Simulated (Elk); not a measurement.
# AgI: convergence and level of theory in optics

How far do the settings move the optical read-outs of AgI? The cell comes from an older database entry, whose edges can differ from later determinations, mostly by under a per cent.

Program: Elk 11.2.3 (patched build). Level of theory: DFT, PBE, all-electron APW+lo, Dirac cores, scalar-relativistic bands, independent-particle optical response without local fields. Results are calculated unless marked as measured.

The database entry behind the starting cell differs from later determinations by our own check (about 0.3 % short), so it need not match the best structure at ambient conditions.

## (1) The starting structure

The structure is cubic, space group F-43m (No. 216). Conventional cell: a = 6.473 Å, b = 6.473 Å, c = 6.473 Å, α = 90.00°, β = 90.00°, γ = 90.00°. Nearest to I lie 4 Ag at 2.80 Å. Ag has 4 I at 2.80 Å nearest. Farther neighbours and most contacts between anions are not listed.

## (2) Ground state

The self-consistent density comes first; it also tells whether there is a gap, which decides the occupations and the need for a Drude term.

This step: DFT, PBE, all-electron APW+lo, Dirac cores, scalar-relativistic bands, ground state (Elk 11.2.3 (patched build)).

The input, elk.in:

```
tasks
  0
  120

xctype
  20

nempty
  14

lorbcnd
  .true.

rgkmax
  7.0

swidth
  0.0018375

maxscl
  100

epsengy
  1e-05

sppath
  './'

avec
  0.000000000000 6.116098602351 6.116098602351
  6.116098602351 0.000000000000 6.116098602351
  6.116098602351 6.116098602351 0.000000000000

atoms
  2
  'I.in'
  1
  0.750000000000 0.750000000000 0.750000000000   0.000 0.000 0.000
  'Ag.in'
  1
  0.000000000000 0.000000000000 0.000000000000   0.000 0.000 0.000

ngridk
  9 9 9
```

The run is started by

```
$ OMP_NUM_THREADS=4 elk
```

Numbers of over 12 decimals in the logs are rounded to 6 here.

Log:

```text
┌─────────────────────────┐
│ Elk code version 11.2.3 │
└─────────────────────────┘

All units are atomic (Hartree, Bohr, etc.)

┌─────────────────────────────────────────────────┐
│ Ground-state run starting from atomic densities │
└─────────────────────────────────────────────────┘

Lattice vectors :
   0.000000000       6.116098602       6.116098602
   6.116098602       0.000000000       6.116098602
   6.116098602       6.116098602       0.000000000

Reciprocal lattice vectors :
 -0.5136595823      0.5136595823      0.5136595823
[...]
interstitial                :    3.131035247
 muffin-tins (core leakage)
  species : 1 (I)
   atom 1                    :    50.96176168     (  0.1999055798E-03)
  species : 2 (Ag)
   atom 1                    :    45.90720308     ( -0.3322608286E-06)
 total in muffin-tins        :    96.86896475
 total calculated charge     :    99.99963879
 total charge                :    100.0000000
 error                       :   0.3612050117E-03

┌──────────────────────────────┐
│ Self-consistent loop stopped │
└──────────────────────────────┘

Warning : core states of species 1 leak from the muffin-tin :   0.1999055798E-03

Wrote STATE.OUT
[key lines of the parts left out:]
total energy                :     -12436.376156131
```

Elapsed: 16 s, on 4 threads of Arm Neoverse V2, shared host; peak memory 0.12 GiB.

Read-outs, printed or worked out from the files:

| Item | Value |
| --- | --- |
| total energy | -12436 Ha |
| Fermi energy | 3.131 eV |
| DOS at the Fermi level | 5.87e-7 states/eV/cell |
| gap on the k-mesh | 1.311 eV |
| direct gap on the mesh | 1.311 eV |

There is a gap, 1.31 eV on this mesh (points off the mesh can give less), so no carriers' term is needed.

## (3) Independent particles

The spectrum is a sum over vertical transitions between filled and empty bands at the fixed density, so many empty bands are needed.

This step: DFT, PBE, all-electron APW+lo, Dirac cores, scalar-relativistic bands, independent-particle optical response without local fields (Elk 11.2.3 (patched build)).

elk.in, as its differences from that of step 2:

```diff
@@ -1,4 +1,6 @@
 tasks
-  0
-  120
+  121
+
+optcomp
+  1 1
 
@@ -17,9 +19,7 @@
 swidth
-  0.0018375
+  0.0036749
 
-maxscl
-  100
-
-epsengy
-  1e-05
+wplot
+  400 100 0
+  0.0 0.80849
```

The run is started by

```
$ OMP_NUM_THREADS=4 elk
```

Log:

```text
┌─────────────────────────────────┐
│ Elk code version 11.2.3 started │
└─────────────────────────────────┘

Info(readinput): the functional depends on the density's gradient
 muffin-tin radial points multiplied by    2.00000
 (not where nrmtscf is given)

┌────────────────────┐
│ Current task : 121 │
└────────────────────┘

Info(findsymcrys): atomic basis shift (lattice) :
  0.2500000000      0.2500000000      0.2500000000
See GEOMETRY.OUT for new atomic positions

Info(dielectric):
 dielectric tensor written to EPSILON_ij.OUT
 optical conductivity written to SIGMA_ij.OUT
 for components
  i = 1, j = 1

┌──────────────────┐
│ Elk code stopped │
└──────────────────┘
```

Run time: 1.4 s. Hardware: 4 threads; peak memory 0.04 GiB; 6.2 s of CPU time.

Numbers from this step:

- electronic dielectric constant ε∞, mean over x, y and z (by symmetry where fewer were run): 5.707
- main peak of Im epsilon, first axis: 5.473 eV

The Im ε, E ∥ x has structure finer than the step of the table below, so its rows give means over 0.5 eV, whole bins alone (the curve runs from 0 to 21.9 eV). Peaks (eV: height): 1.93: 2.32, 3.30: 3.83, 3.80: 4.92, 4.68: 4.69, 5.50: 9.40, 6.66: 9.10, 7.76: 6.34.

Values under the direct gap are tails of Lorentzian lines. Im ε, E ∥ x against photon energy; means over each step:

photon energy (eV), Im ε, E ∥ x and a bar:
```
      0.5       0.04 
      1.0       0.23 #
      1.5       0.59 ##
      2.0       1.35 #####
      2.5       1.41 #####
      3.0       2.32 #########
      3.5       3.02 ############
      4.0       3.88 ###############
      4.5       3.20 ############
      5.0       4.22 ################
      5.5       7.55 #############################
      6.0       6.20 ########################
      6.5       7.72 ##############################
      7.0       7.31 ############################
      7.5       5.82 #######################
      8.0       4.68 ##################
      8.5       3.08 ############
      9.0       2.15 ########
      9.5       2.66 ##########
     10.0       1.96 #######
     10.5       1.95 #######
     11.0       1.35 #####
     11.5       1.08 ####
     12.0       1.05 ####
     12.5       0.92 ###
     13.0       0.83 ###
     13.5       0.89 ###
     14.0       0.88 ###
     14.5       1.04 ####
     15.0       1.13 ####
     15.5       0.91 ###
     16.0       0.77 ###
     16.5       0.81 ###
     17.0       0.62 ##
     17.5       0.60 ##
     18.0       0.51 ##
     18.5       0.45 ##
     19.0       0.58 ##
     19.5       0.44 ##
     20.0       0.44 ##
     20.5       0.42 #
     21.0       0.40 #
     21.5       0.36 #
```

## (4) RPA with local fields

The induced potential is part of this response.

This step: DFT, PBE, all-electron APW+lo, Dirac cores, scalar-relativistic bands, RPA, optical limit (Elk 11.2.3 (patched build)).

elk.in, as its differences from that of step 3:

```diff
@@ -1,3 +1,9 @@
 tasks
-  121
+  320
+
+fxctype
+  1
+
+gmaxrf
+  2.2
```

The run is started by

```
$ OMP_NUM_THREADS=4 elk
```

Log:

```text
┌─────────────────────────────────┐
│ Elk code version 11.2.3 started │
└─────────────────────────────────┘

Info(readinput): the functional depends on the density's gradient
 muffin-tin radial points multiplied by    2.00000
 (not where nrmtscf is given)

┌────────────────────┐
│ Current task : 320 │
└────────────────────┘

Info(findsymcrys): atomic basis shift (lattice) :
  0.2500000000      0.2500000000      0.2500000000
See GEOMETRY.OUT for new atomic positions

Info(tddftlr):
 Dielectric tensor written to EPSILON_TDDFT_ij.OUT
 Inverse written to EPSINV_TDDFT_ij.OUT
 Macroscopic part written to EPSM_TDDFT_ij.OUT
 for components
  i = 1, j = 1

 Faraday angle parameters Δδ and Δβ written to FARADAY.OUT
 MOKE Kerr angle written to KERR_TDDFT.OUT
 Magnetic linear dichroism (MLD) spectrum written to MLD.OUT

 Note that the q-vector is zero and therefore the head of the
 tensor is a 3 × 3 matrix and the wings are 3 × ngrf matrices

┌──────────────────┐
│ Elk code stopped │
└──────────────────┘
```

Run time: 5.8 min. Hardware: 4 threads; peak memory 0.14 GiB; 21 min of CPU time.

Read-outs, printed or worked out from the files:

| Property | Result |
| --- | --- |
| electronic dielectric constant ε∞, mean over x, y and z (by symmetry where fewer were run) | 5.101 |
| main peak of Im epsilon, first axis | 5.501 eV |

The runs together. Table of Im ε by photon energy; read off at these points:

| photon energy (eV) | base run | RPA with local fields |
| --- | --- | --- |
| 0.00 | 0 | - |
| 0.50 | 0.0364 | 0.0352 |
| 1.00 | 0.150 | 0.149 |
| 1.50 | 0.399 | 0.402 |
| 2.00 | 1.68 | 1.72 |
| 2.50 | 1.60 | 1.61 |
| 3.00 | 1.84 | 1.79 |
| 3.50 | 2.27 | 2.21 |
| 3.80 | 4.88 | 4.75 |
| 4.00 | 4.13 | 4.13 |
| 4.50 | 2.65 | 2.47 |
| 4.68 | 4.66 | 4.22 |
| 5.00 | 3.55 | 3.12 |
| 5.50 | 9.40 | 7.41 |
| 6.00 | 6.24 | 4.71 |
| 6.50 | 7.98 | 4.48 |
| 6.66 | 9.07 | 5.49 |
| 6.93 | 8.39 | 5.71 |
| 7.00 | 7.32 | 5.43 |
| 7.50 | 5.28 | 4.02 |
| 7.76 | 6.31 | 4.20 |
| 8.00 | 4.76 | 4.73 |
| 8.50 | 3.21 | 3.57 |
| 9.00 | 1.99 | 1.91 |
| 9.50 | 2.79 | 2.16 |
| 10.00 | 2.01 | 1.90 |
| 10.50 | 2.10 | 2.01 |
| 11.00 | 1.22 | 1.36 |
| 11.50 | 0.938 | 1.07 |
| 12.00 | 1.16 | 1.15 |
| 12.50 | 0.886 | 0.818 |
| 13.00 | 0.794 | 0.750 |
| 13.50 | 0.951 | 0.825 |
| 14.00 | 0.827 | 0.704 |
| 14.50 | 1.02 | 0.709 |
| 15.00 | 1.19 | 1.01 |
| 15.50 | 0.865 | 0.904 |
| 16.00 | 0.737 | 0.675 |
| 16.50 | 0.836 | 0.834 |
| 17.00 | 0.591 | 0.768 |
| 17.50 | 0.579 | 0.625 |
| 18.00 | 0.478 | 0.556 |
| 18.50 | 0.450 | 0.449 |
| 19.00 | 0.646 | 0.521 |
| 19.50 | 0.426 | 0.525 |
| 20.00 | 0.422 | 0.467 |
| 20.50 | 0.415 | 0.469 |
| 21.00 | 0.402 | 0.409 |
| 21.50 | 0.345 | 0.395 |

ε∞ goes from 5.71 to 5.10 and the main peak goes from 5.47 to 5.50 eV, at 21 times the base run's time with the bands' step included (this step alone took 5.8 min, against 1.4 s).

## (5) ALDA kernel

The adiabatic LDA kernel adds short-range exchange and correlation to the response; in crystals it binds no excitons.

This step: DFT, PBE, all-electron APW+lo, Dirac cores, scalar-relativistic bands, linear-response TDDFT with the ALDA kernel, optical limit (Elk 11.2.3 (patched build)).

elk.in, as its differences from that of step 4:

```diff
@@ -4,3 +4,3 @@
 fxctype
-  1
+  3
```

The run is started by

```
$ OMP_NUM_THREADS=4 elk
```

Log:

```text
┌─────────────────────────────────┐
│ Elk code version 11.2.3 started │
└─────────────────────────────────┘

Info(readinput): the functional depends on the density's gradient
 muffin-tin radial points multiplied by    2.00000
 (not where nrmtscf is given)

┌────────────────────┐
│ Current task : 320 │
└────────────────────┘

Info(findsymcrys): atomic basis shift (lattice) :
  0.2500000000      0.2500000000      0.2500000000
See GEOMETRY.OUT for new atomic positions

Info(tddftlr):
 Dielectric tensor written to EPSILON_TDDFT_ij.OUT
 Inverse written to EPSINV_TDDFT_ij.OUT
 Macroscopic part written to EPSM_TDDFT_ij.OUT
 for components
  i = 1, j = 1

 Faraday angle parameters Δδ and Δβ written to FARADAY.OUT
 MOKE Kerr angle written to KERR_TDDFT.OUT
 Magnetic linear dichroism (MLD) spectrum written to MLD.OUT

 Note that the q-vector is zero and therefore the head of the
 tensor is a 3 × 3 matrix and the wings are 3 × ngrf matrices

┌──────────────────┐
│ Elk code stopped │
└──────────────────┘
```

Run time: 6 min. Hardware: 4 threads; peak memory 0.14 GiB.

Read-outs, printed or worked out from the files:

* electronic dielectric constant ε∞, mean over x, y and z (by symmetry where fewer were run): 5.319
* main peak of Im epsilon, first axis: 5.487 eV

The Im ε has structure finer than the step of the table below, so its rows give means over 0.5 eV, whole bins alone (the curve runs from 0.0550 to 21.9 eV). Peaks (eV: height): RPA with local fields 3.30: 3.79, 3.80: 4.79, 4.68: 4.24, 5.50: 7.41, 6.93: 5.71, 8.03: 4.74, 9.68: 2.63; ALDA kernel 3.30: 4.06, 3.80: 5.22, 4.68: 4.55, 5.50: 7.73, 6.93: 6.27, 7.81: 5.20, 9.68: 2.68.

The runs together. The Im ε by photon energy; means over each step:

| photon energy (eV) | RPA with local fields | ALDA kernel |
| --- | --- | --- |
| 0.5 | 0.0371 | 0.0392 |
| 1.0 | 0.228 | 0.238 |
| 1.5 | 0.593 | 0.620 |
| 2.0 | 1.37 | 1.45 |
| 2.5 | 1.41 | 1.52 |
| 3.0 | 2.27 | 2.50 |
| 3.5 | 2.92 | 3.20 |
| 4.0 | 3.84 | 4.08 |
| 4.5 | 2.98 | 3.17 |
| 5.0 | 3.58 | 3.82 |
| 5.5 | 5.91 | 6.16 |
| 6.0 | 4.59 | 4.68 |
| 6.5 | 4.62 | 5.05 |
| 7.0 | 4.96 | 5.49 |
| 7.5 | 4.04 | 4.62 |
| 8.0 | 4.35 | 4.50 |
| 8.5 | 3.24 | 3.04 |
| 9.0 | 2.02 | 1.98 |
| 9.5 | 2.22 | 2.32 |
| 10.0 | 1.89 | 1.88 |
| 10.5 | 1.91 | 1.91 |
| 11.0 | 1.47 | 1.41 |
| 11.5 | 1.14 | 1.10 |
| 12.0 | 1.05 | 1.04 |
| 12.5 | 0.849 | 0.853 |
| 13.0 | 0.781 | 0.788 |
| 13.5 | 0.796 | 0.813 |
| 14.0 | 0.740 | 0.763 |
| 14.5 | 0.767 | 0.842 |
| 15.0 | 0.975 | 1.03 |
| 15.5 | 0.907 | 0.898 |
| 16.0 | 0.698 | 0.701 |
| 16.5 | 0.752 | 0.765 |
| 17.0 | 0.744 | 0.719 |
| 17.5 | 0.652 | 0.637 |
| 18.0 | 0.582 | 0.559 |
| 18.5 | 0.455 | 0.447 |
| 19.0 | 0.517 | 0.536 |
| 19.5 | 0.532 | 0.507 |
| 20.0 | 0.492 | 0.472 |
| 20.5 | 0.479 | 0.455 |
| 21.0 | 0.427 | 0.417 |
| 21.5 | 0.443 | 0.415 |

Against “RPA with local fields”: ε∞ goes from 5.10 to 5.32 and the main peak goes from 5.50 to 5.49 eV, at about the same cost with the bands' step included (this step alone took 6 min, against 5.8 min).

## (6) Runs side by side

Times include the step that made the bands; memory is that of the last step alone.

Times are for 4 threads of Arm Neoverse V2, shared host. The runs compared:

```csv
no.,run,"electronic dielectric constant ε∞, mean over x, y and z (by symmetry where fewer were run)","main peak of Im epsilon, first axis (eV)",time,memory (GiB)
1,independent particles,5.707,5.473,17 s,0.04
2,RPA with local fields,5.101,5.501,6.1 min,0.14
3,ALDA kernel,5.319,5.487,6.3 min,0.14
```

## (7) What came out

```json
{"electronic dielectric constant ε∞, mean over x, y and z (by symmetry where fewer were run) (independent particles)": "5.71", "main peak of Im epsilon, first axis": "5.47 eV"}
```

**Reading.** ε∞ moves most in “RPA with local fields” (-11 %) and “ALDA kernel, local fields included” (-7 %). On the mesh the gap is 1.31 eV and the least direct gap 1.31 eV. Across the runs of step 6 the electronic dielectric constant ε∞, mean over x, y and z (by symmetry where fewer were run) runs from 5.10 (RPA with local fields) to 5.71 (independent particles), while the wall time spans a factor of 22. In the base spectrum excitons and phonon-assisted transitions are missing, and so are local fields; PBE gaps are as a rule too small, which pulls the onset down and ε∞ up. Spin-orbit coupling is left out although heavy atoms are present. The sum runs over mesh points, so small or evenly spaced maxima can still be ripples of the mesh.

[Machine, clock and banner lines and Python warnings are left out of the logs.]

[Logs are printed without paths, hosts, clocks, repeated set-up lines and the standing remarks that a program may print on its own settings, such as how far it seeks lower states.]

[Hosts, paths, dates, database ids (printed as entryN), source tags and the programs' standing remarks are cut or masked in the printed files.]
